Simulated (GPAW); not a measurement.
# Quasiparticle gap of CdI2 (P-3m1) in GPAW, part 2 of 2

How does a plane-wave GW calculation on CdI2 (P-3m1) run from the first input to the gap?

GPAW 26.7.0; PBE and many-body steps on it, plane waves. Known limits of the many-body steps: not at the basis limit; no spin-orbit coupling; coarse k mesh.

So far. Step 3 (Bands along the symmetry lines): The gap is 2.399 eV, −0.004 eV from the run before at this level. Step 4 (Empty states on the mesh, 3×3×2 mesh, 137 bands): On this mesh the gap is 2.504 eV. The earlier step found 2.404 eV, so this mesh misses an edge.

### 5. Screening and self-energy, 3×3×2 mesh, 127 bands, screening to 65 eV

G0W0 replaces the xc potential by the self-energy, built once from these orbitals. Only a window of levels is corrected, while the sums run over the empty bands that the input names.

This step: G0W0 on PBE, plane waves, PAW.

The input, run.py:

```python
import json
import numpy as np
from gpaw.mpi import world
from gpaw.response.g0w0 import G0W0

gw = G0W0('full.gpw',
    filename='gw',
    kpts=[0, 1],
    bands=(11, 15),
    ecut=65,
    nbands=127,
    integrate_gamma='WS',
    ppa=True)
gw.calculate()
res = {mode: {k: v for k, v in r.items() if k != 'sigma_eskwn'}
       for mode, r in gw.all_results.items()}

if world.rank == 0:
    with open('result.json', 'w') as f:
        json.dump(res, f, default=lambda x: x.tolist())
```

Command:

```bash
> mpirun -n 4 gpaw python run.py
```

Numbers of over 12 decimals in the logs are rounded to 6 here.

Log:

```text
Using integrator: PointIntegrator
FrequencyGridDescriptor(from 0.000+0.000j to 0.000+27.211j eV, 2 points)
Nonperiodic BCs:  [False False False]
Using integrator: PointIntegrator
FrequencyGridDescriptor(from 0.000+0.000j to 0.000+27.211j eV, 2 points)
Nonperiodic BCs:  [False False False]
  ___  _ _ _
 |   || | | |
 | | || | | |
 |__ ||_____|
 |___|

BZ k-points: Symmetries present (total): 12

  [... matrices ...]
18 k-points: 3 x 3 x 2 Monkhorst-Pack grid + [0.000000,0.000000,1/4]
6 k-points in the irreducible part of the Brillouin zone
       k-points in crystal coordinates                weights
   0:     0.00000000    0.00000000    0.00000000          1/18
   1:     0.00000000    0.00000000    0.50000000          1/18
   2:     0.33333333    0.00000000    0.00000000          6/18
   3:     0.33333333    0.00000000    0.50000000          6/18
   4:     0.33333333    0.33333333    0.00000000          2/18
   5:     0.33333333    0.33333333    0.50000000          2/18

Distributing spins, k-points and bands (1 x 2 x 4) over 4 processes
Number of blocks: 1

Quasi particle states:
k-points (IBZ indices): [0, 1]
Band range: (11, 15)
  [... matrices ...]
Computational parameters:
Plane wave cut-off: 65 eV
Number of bands: 127
Coulomb cutoff: None
Broadening: 0.1 eV

fxc modes: GW
Kernel: RPA
Using Godby-Needs plasmon-pole approximation:
  Fitting energy: i*E0, E0 = 1.000 Hartree
Summing all q:

Calculating screened Coulomb potential
No Coulomb truncation
FrequencyGridDescriptor(from 0.000+0.000j to 0.000+27.211j eV, 2 points)
Removing empty qpoint cache files...

Calculating chi0 body with:
    Ground state adapter containing:
    Number of spins: 1
    Number of kpoints: 18
    Number of irreducible kpoints: 6
    Number of completely occupied states: 13
    Number of partially occupied states: 13
    Occupied states memory: 3.061752 M / cpu

    Linear response parametrization:
    q_c: [0.0, 0.0, 0.0]
    Number of frequency points: 2
    Planewave cutoff: 65.0
    Number of bands: 127
    Number of planewaves: 135
    Broadening (eta): 1e-06
    comm.size: 4
    kncomm.size: 4
    blockcomm.size: 1

    Memory estimate of potentially large arrays:
        chi0_wGG: 0.556183 M / cpu
Integrating chi0 body.

Symmetries of q_c:
    Direct symmetries (Uq -> q): 12
    Indirect symmetries (TUq -> q): 0
In total 12 allowed symmetries.

  [... matrices ...]
6 groups of equivalent kpoints. 66.666667% reduction.

Integral kind: response function
Integrating chi0 head and wings.

Symmetries of q_c:
    Direct symmetries (Uq -> q): 12
    Indirect symmetries (TUq -> q): 0
In total 12 allowed symmetries.

  [... matrices ...]
6 groups of equivalent kpoints. 66.666667% reduction.

Integral kind: response function wings

Calculating chi0 body with:
    Ground state adapter containing:
    Number of spins: 1
    Number of kpoints: 18
    Number of irreducible kpoints: 6
    Number of completely occupied states: 13
    Number of partially occupied states: 13
    Occupied states memory: 3.061752 M / cpu

[... the further q-points ...]

Results:
f:      Occupation numbers
eps:     KS-eigenvalues [eV]
vxc:     KS vxc [eV]
exx:     Exact exchange [eV]
sigma:   Self-energies [eV]
dsigma:  Self-energy derivatives
Z:       Renormalization factors
qp:      QP-energies [eV]

k-point 0 (0): (0.000, 0.000, 0.000)                GW
band       f     eps     vxc     exx   sigma  dsigma       Z      qp
                                                                   GW
  11   1.000   2.746 -16.015 -18.843   2.142  -0.253   0.798   2.198
  12   1.000   2.758 -15.114 -17.773   2.009  -0.255   0.797   2.241
  13   0.000   5.396 -13.292  -9.172  -3.253  -0.218   0.821   6.108
  14   0.000   7.359  -9.936  -5.792  -3.613  -0.213   0.824   7.797

k-point 1 (1): (0.000, 0.000, 0.500)                GW
band       f     eps     vxc     exx   sigma  dsigma       Z      qp
                                                                   GW
  11   1.000   2.892 -16.234 -19.005   2.115  -0.251   0.799   2.368
  12   1.000   2.892 -16.234 -19.005   2.115  -0.251   0.799   2.368
  13   0.000   6.519 -14.884 -10.473  -3.308  -0.229   0.814   7.417
  14   0.000   7.413 -10.297  -6.073  -3.644  -0.213   0.824   7.891
```

Run time: 17 s. Hardware: 4 MPI ranks of Arm Neoverse V1, shared host; peak memory 1.2 GiB.

This step gave:

| Quantity | Value |
| --- | --- |
| G0W0 gap on the points computed | 3.739 eV |
| least direct G0W0 gap on the computed points | 3.867 eV |
| Z at the valence top | 0.7991 |
| Z at the conduction bottom | 0.8208 |
| starting gap on the mesh | 2.504 eV |
| k of the valence top | 0, 0, 0.5 |
| k of the conduction bottom | 0, 0, 0 |

The gap on the mesh goes from 2.50 eV to 3.74 eV, a correction of +1.24 eV. The start differs from the 2.40 eV found before because the two sample other k points.

Limits: finite bands, cutoff and mesh; no spin-orbit coupling; coarse k mesh. v1 is the top filled band, c1 the lowest empty one. The levels before and after the correction (eV, zero at the valence-band top of each column):

|  | conduction bottom | valence top |
| --- | --- | --- |
| Kohn-Sham | 2.50 | 0.00 |
| G0W0 | 3.74 | 0.00 |

|  | level | energy (eV) |
| --- | --- | --- |
| Kohn-Sham | Γ v2 | -0.146 |
| Kohn-Sham | Γ v1 | -0.134 |
| Kohn-Sham | Γ c1 | 2.504 |
| Kohn-Sham | Γ c2 | 4.467 |
| Kohn-Sham | (0 0 0.5) v2-v1 | 0.000 |
| Kohn-Sham | (0 0 0.5) c1 | 3.627 |
| Kohn-Sham | (0 0 0.5) c2 | 4.521 |
| G0W0 | Γ v2 | -0.170 |
| G0W0 | Γ v1 | -0.127 |
| G0W0 | Γ c1 | 3.739 |
| G0W0 | Γ c2 | 5.429 |
| G0W0 | (0 0 0.5) v2-v1 | 0.000 |
| G0W0 | (0 0 0.5) c1 | 5.049 |
| G0W0 | (0 0 0.5) c2 | 5.523 |

### 6. Where the time went

Times are wall times on 4 MPI ranks of Arm Neoverse V1, shared host, good to a factor of about two.

| step | time | share | memory (GiB) |
| --- | --- | --- | --- |
| ground state | 8.5 s | 12 % | 0.67 |
| bands along the symmetry lines | 18 s | 25 % | 0.78 |
| empty states on the mesh | 29 s | 40 % | 0.71 |
| screening and self-energy | 17 s | 24 % | 1.2 |

### 7. What came out

* PBE gap: 2.40 eV, indirect
* G0W0 gap on the mesh: 3.74 eV
* G0W0 gap over the zone (rigid shift): 3.64 eV
* GW settings: 3×3×2 mesh, 127 bands, screening to 65 eV, Godby-Needs plasmon pole
* known limits: not at the basis limit; no spin-orbit coupling; coarse k mesh

**Reading.** G0W0 moves the gap on the mesh from 2.50 eV to 3.74 eV (+1.24 eV), with Z of 0.80 and 0.82 at the edges. The mesh misses the band edges by 0.10 eV in all; a rigid shift gives 3.64 eV for the zone. Only 2 of the mesh's irreducible points were corrected, so a valley elsewhere could overtake. The dearest step here is «empty states on the mesh». Bands and cutoff are finite, so the gap is not at the basis limit. The miss can reach some tenths of an eV and take either sign; the mesh is an error of its own. These stock PAW sets were not made for GW; the filled d or f shell of I lies in the frozen core, which bears on start and correction. In the G0W0 run levels were corrected at 2 k points alone, so a gap called «on the mesh» is the least over those, and an edge elsewhere would be missed. A denser mesh or path gives a starting gap of 2.40 eV: the GW mesh misses a band edge, so its gaps are not the fundamental one. The 3×3×2 mesh is coarse for this cell, which bears on the long-range parts of exchange and screening. The many-body steps are scalar-relativistic: spin-orbit coupling is not in them.

[Paths, hosts, dates, memory and timing lines, banners, echoed tables and standing remarks are left out of the program output.]

[Logs are printed without paths, hosts, clocks, repeated set-up lines and the standing remarks that a program may print on its own settings, such as how far it seeks lower states.]

[Runs of the session that timed out or met a known fault of the program may be left out.]

[Hosts, paths, dates, database ids (printed as entryN), source tags and the programs' standing remarks are cut or masked in the printed files.]
